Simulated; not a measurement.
# Charge state +1 of Mo_Na in Na2MoO4 (Fd-3m), part 2 of 2

Wanted: the geometry of Mo_Na at charge +1 in Na2MoO4 (Fd-3m), and the states that it brings. We take a cell of 56 host atoms with 1 Na taken out and 1 Mo put in.

Plane-wave PAW DFT, PBEsol; relaxation and single points of a defect supercell at fixed charge in a uniform background.

So far: The starting structure; Relaxing the atoms, PBEsol.

### Step 3. Levels and charges at this geometry

Level of this step: plane-wave PAW DFT, PBEsol; single point of a charged defect supercell on the structure relaxed with PBEsol.

The relaxed structure is kept and the sampling changed to a 2×2×2 shifted mesh. This run also reports how far each state near the gap is spread.

The sampling is now a 2×2×2 shifted mesh.

qp1.point/input.yaml

```yaml
crystal:
  checkpoint: "../qp1.relax_smeared.run"
  host: checkpoint
total_charge: 1
basis:
  ecutwfc: 420
  xc_grid: 2
hamiltonian:
  xc: pbesol
kpoints:
  mp_grid: { grid: [2, 2, 2], shift: [0.5, 0.5, 0.5] }
scf:
  occupations: { method: fermi_dirac, width: 0.01 }
  max_iter: 80
output:
  forces: true
  eigenvalues: true
  charged_corrections:
    epsilon: 2.94
    static_epsilon: 6.43
    defect_position: [0.375, 0.625, 0.875]
  eigenstates: { localisation: true }
  populations: true
  band_densities: [{ bands: [v1, v1] }, { bands: [c1, c1] }]
  write_density: true
  write_potential: true
  volumetric_format: npy
checkpoint:
  read: "../qp1.relax_smeared.run"
  write: "../qp1.point.run"
  compress: false
  write_wavefunctions: false
  write_every: 100000
```

Run with:

```bash
> dft run input.yaml --threads 4 --pin off --max-ram 7536MiB --backend cpu --events-out ev --progress --plain --runs-dir out
```

Numbers of over 12 decimals in the logs are rounded to 6 here.

The log of the run:

```text
[...]
crystal.checkpoint: the structure is that of <dir>, a `relax` run, at its step 7: its result, under pbesol at a charge of 1 e; 56 atoms read, 0 with a starting moment; crystal.structure_sha256 for this input is
[...]
Crystal: 56 atoms, lattice volume = 750.032 Å³
Basis set: ecut = 420 eV, 14771 PW (Γ), exchange–correlation on 128×128×128 points (8 copies of the dense FFT grid, shifted against one another)
Bands: 282, of which v1, the nominal top of the filled ones, is band 226 counted from 1 (225 counted from 0)
Symmetry: 1 space group operations
[...]
k-points: 4 of 8 (time reversal used)
[...]
Stability of the state it starts from, as read at its close in the unpolarized treatment: not read negative (Ritz values of 1 − χ₀K, real part plus size of imaginary part, from 1.4 to 1.5, by its mixing steps under no symmetry)
[...]
iter 1 solved again at ethr=7.13e-6 eV; its pass at ethr=3.10e-3 eV (dr2=3.22e-2 eV) is discarded
[...]
SCF iter  42: F=-84200.292505 eV  HF=-84200.292505 eV  |F-HF|=1.40e-8  |Δ(HF+E_count)|=   1.09e-8  Δρ=1.91e-6  dr2=3.05e-8  ethr=2.21e-11  ⟨swp⟩=5.0  Hψ=5360  notcnv=0
SCF 1 converged in 42 iterations: F = -84200.292505 eV  dr2 = 3.05e-8
[...]
SCF converged after 42 iterations
Free energy (F): -84200.292505 eV
[...]
Internal energy: -84200.259450 eV  (E = F + TS)
E sigma→0 (E₀):  -84200.275977 eV
Entropy (-TS):   -0.033056 eV (-0.590 meV/atom)
Fermi energy:    7.881249 eV
[...]
--- Forces (eV/Å), atoms counted from 1 ---
  atom   1  Na    -0.00132242    -0.00036593     0.00064238
  atom   2  Na    -0.00183517     0.00102675    -0.00176253
  [... 3 atoms left out ...]
  atom   6  Na    -0.00192398     0.00236587     0.00031157
  [... 3 atoms left out ...]
  atom  10  Na     0.00024213     0.00212071    -0.00189106
  [... 3 atoms left out ...]
  atom  14  Mo    -0.00619275     0.00006324    -0.00367362
  [... 10 atoms left out ...]
  atom  25  O      0.00665153     0.02029733     0.00699792
  [... 4 atoms left out ...]
  atom  30  O     -0.00454571    -0.00444334     0.00056779
  [... 3 atoms left out ...]
  atom  34  O      0.00134259    -0.00497990    -0.00316292
  [... 9 atoms left out ...]
  atom  44  O      0.00348283     0.00463979     0.00535813
  [... 5 atoms left out ...]
  atom  50  O     -0.00540239    -0.02172814    -0.00654930
  [... 3 atoms left out ...]
  atom  54  O      0.00706142     0.00385269     0.00377226
  [... 2 atoms left out ...]
  max |Σ_I F_I| component: 2.36e-5 eV/Å
--- Charged-cell corrections in eV (Makov–Payne, q = +1.000 e, ε = 2.940 of the electrons, 6.430 with the ions) ---
[...]
E_corr1          = +0.764750  (monopole, q²α_M/2εL)
  F Makov-Payne    = n/a  (the rows are of the electrons' constant alone; dft place-levels tells what screens the charge)
[...]
--- Band table (eV) ---
[...]
[... further k-points left out ...]
--- Löwdin populations: 56 sites ---
  site symbol       q [e]
     0     Na      8.2561
     1     Na      8.2486
  [... 3 atoms left out ...]
     5     Na      8.2487
  [... 3 atoms left out ...]
     9     Na      8.2487
  [... 3 atoms left out ...]
    13     Mo     13.0344
  [... 10 atoms left out ...]
    24      O      6.6611
  [... 4 atoms left out ...]
    29      O      6.6613
  [... 3 atoms left out ...]
    33      O      6.6614
  [... 9 atoms left out ...]
    43      O      6.6611
  [... 5 atoms left out ...]
    49      O      6.6612
  [... 3 atoms left out ...]
    53      O      6.6611
  [... 2 atoms left out ...]
  spilling = 0.004597 (of n_electrons = 452.000000)
--- Band densities, each state counted as filled ---
  window                                       electrons  max residual (eV)  cut levels
  bands: [v1, v1]                               2.000000             2.9e-9           1
  bands: [c1, c1]                               2.000000             2.8e-9           1
```

The job ended after 1.9 min (4 threads of Arm Neoverse V2, shared host; peak memory 3.8 GiB).

Under PBEsol at a 2×2×2 shifted mesh the largest force component on this structure is 0.02 eV/Å.

States next to the filling edge at the first k-point, on the run's own zero (eigenstates.tsv). The participation number counts the atoms that a state is spread over, of 56; bands count from 0.

| spin | band | energy (eV) | occupation | participation | largest share on | share |
| --- | --- | --- | --- | --- | --- | --- |
| both | 221 | 4.448 | 2.00 | 22.6 | O41 | 0.07 |
| both | 222 | 4.470 | 2.00 | 22.0 | O26 | 0.08 |
| both | 223 | 4.475 | 2.00 | 20.9 | O27 | 0.08 |
| both | 224 | 7.862 | 1.75 | 3.3 | Mo14 | 0.54 |
| both | 225 | 7.875 | 1.31 | 4.2 | Mo14 | 0.47 |
| both | 226 | 7.885 | 0.80 | 4.1 | Mo14 | 0.48 |
| both | 227 | 8.784 | 0.00 | 13.1 | Mo19 | 0.16 |
| both | 228 | 8.787 | 0.00 | 13.1 | Mo20 | 0.13 |
| both | 229 | 8.884 | 0.00 | 14.4 | Mo24 | 0.13 |
| both | 230 | 8.886 | 0.00 | 12.4 | Mo19 | 0.17 |
| both | 231 | 8.994 | 0.00 | 21.3 | Mo18 | 0.08 |

Valence electrons by atom (Löwdin), nearest atoms first, with the excess over far atoms of the same element, which can also hold differences between inequivalent host sites (the log counts sites from 0):

| atom | distance from the centre (Å) | electrons | excess |
| --- | --- | --- | --- |
| Mo14 | 0.00 | 13.034 | 0.633 |
| O50 | 2.08 | 6.661 | -0.024 |
| O34 | 2.09 | 6.661 | -0.024 |
| O30 | 2.09 | 6.661 | -0.024 |
| O54 | 2.09 | 6.661 | -0.024 |
| O44 | 2.09 | 6.661 | -0.024 |
| O25 | 2.09 | 6.661 | -0.024 |
| Na6 | 3.24 | 8.249 | -0.005 |

Valence density in the ac plane at fractional y = 0.625, through the centre, with atoms of Na and Mo and O within 0.45 Å of it. It is the smooth field of the valence electrons, not physical close to the nuclei.

Ten steps, logarithmic in the rise over the least value, from '0' (0 e/Å³) to '9' (16 e/Å³), each cell a mean:
```
2234421244421112100000111
1357753467752345420000000
1367753578763477631000000
0246642477753477641000000
0123321356542356532110000
0001101123321123222222100
0012100134531001112345420
0267510257752000012367641
1599830257753100001468741
0489720146642100001356531
0145300023322110000123210
0001000001112222100001000
0011110000012345420001210
0134431000002467631037751
0257752000002478741169972
1367752100001356521158961
0246642100000123210024520
0123332110000001000000100
0001122222100012210001211
1000012344310147740024542
1000002467631179961136774
2100002577631168851136875
2100001356521024410025654
2211111233310000000012332
```
Columns run along a (9.1 Å), rows up along c (9.1 Å). Atoms in or near the plane, at fractional coordinates: Na at (0.12, 0.62), Na at (0.63, 0.13), Mo at (0.38, 0.88), Na at (0.88, 0.38), O at (0.39, 0.65), O at (0.90, 0.11), O at (0.15, 0.89), O at (0.61, 0.40), O at (0.14, 0.35), O at (0.60, 0.86), O at (0.36, 0.10), O at (0.85, 0.64).

Electrostatic potential energy in the ac plane at fractional y = 0.625, through the centre, with atoms of Na and Mo and O within 0.45 Å of it. With pseudopotentials it is smooth inside the atoms' cores, unlike the true potential.

Values in eV, 13 rows by 16 columns, each cell a mean:
```
  2  -2 -15   0   0 -26 -32  -8   7   3   5  10  11  10   8   4
  8 -10 -37 -14 -13 -49 -51 -29  -4 -36 -25   6   8   9   9   8
 11   9   3   7   1 -24 -30  -7   5 -12  -7   2   2   7  10  11
  9   3   2   7   9   1 -11   4  10  10   6   2   1  -7   0  10
  4 -33 -42  -2   8 -15 -39 -10   9   9   8   8  -2 -38 -28   8
  6 -15 -21   3  10   6  -5   1   3   7  10  11   9  -3   1   9
  9   8   8  10  11  10   7   2   1   0   6  11  10   7   5   8
  9   0 -17   1  10  10   9   7   0 -36 -26   7   5 -24 -36  -1
  9 -12 -39 -13   7   8   9  10   8 -12  -7   9   5 -23 -33   0
 11   9   2   1   0   5   9  11  10   8   7   8   8   6   6   9
 11  10   8   4   2  -5   0  10   7 -14 -24   0   9   5  -6   6
  7   8   9   9   2 -35 -30   7   5 -29 -42  -5   9 -12 -41 -15
  1   5   9  10   8  -6  -5   8   8   4   2   7  10   6  -6   0
```
Columns run along a (9.1 Å; values clipped at the 3rd and 97th percentile), rows up along c (9.1 Å). Atoms in or near the plane, at fractional coordinates: Na at (0.12, 0.62), Na at (0.63, 0.13), Mo at (0.38, 0.88), Na at (0.88, 0.38), O at (0.39, 0.65), O at (0.90, 0.11), O at (0.15, 0.89), O at (0.61, 0.40), O at (0.14, 0.35), O at (0.60, 0.86), O at (0.36, 0.10), O at (0.85, 0.64).

### Step 4. Outcome

| Quantity | Value |
| --- | --- |
| charge | +1 |
| total moment | none, the run has no spin polarisation |
| energy over the lowest state of this charge, uncorrected | 0.45 eV |
| energy gained in the first finished relaxation of this state as set up | 3.02 eV, from the randomly displaced start |
| largest displacement from the ideal sites | 0.31 Å |
| neighbours of Mo14 | O 2.09, O 2.09, O 2.09, O 2.09, O 2.09, O 2.09 Å |
| move of Mo14 off its site | 0.00 Å |
| states at the filling edge | filled in part |

At charge +1 the cell relaxes by 3.02 eV from its start (a figure that depends in part on that start) in its first finished relaxation; after the last one (PBEsol) atoms stand up to 0.31 Å from the ideal sites. Another run of this charge, with another spin or start, lies 0.45 eV lower under PBEsol at a 2×2×2 shifted mesh, so this is not the ground state. The energy fell by 3.020 eV from the randomly displaced start; against the sites as typed, O54 ends farthest off, by 0.31 Å, once the mean shift is taken out. Under PBEsol at a 2×2×2 shifted mesh, some levels at the filling edge are filled in part, under a smearing of 0.01 eV. Fixed occupations did not converge here, and a width of 0.01 eV did. What this leaves open: PBEsol makes the gap too small and tends to spread out bound carriers.

[Logs are printed without paths, hosts, clocks, repeated set-up lines and the standing remarks that a program may print on its own settings, such as how far it seeks lower states.]

[Hosts, paths, dates, database ids (printed as entryN), source tags and the programs' standing remarks are cut or masked in the printed files.]

[A defect's name tells the site on which it was built; relaxed atoms can leave that site.]

[For some hosts the program warned that the k-mesh of the response run may be too coarse for force constants and the static dielectric constant; such warnings are not shown here.]
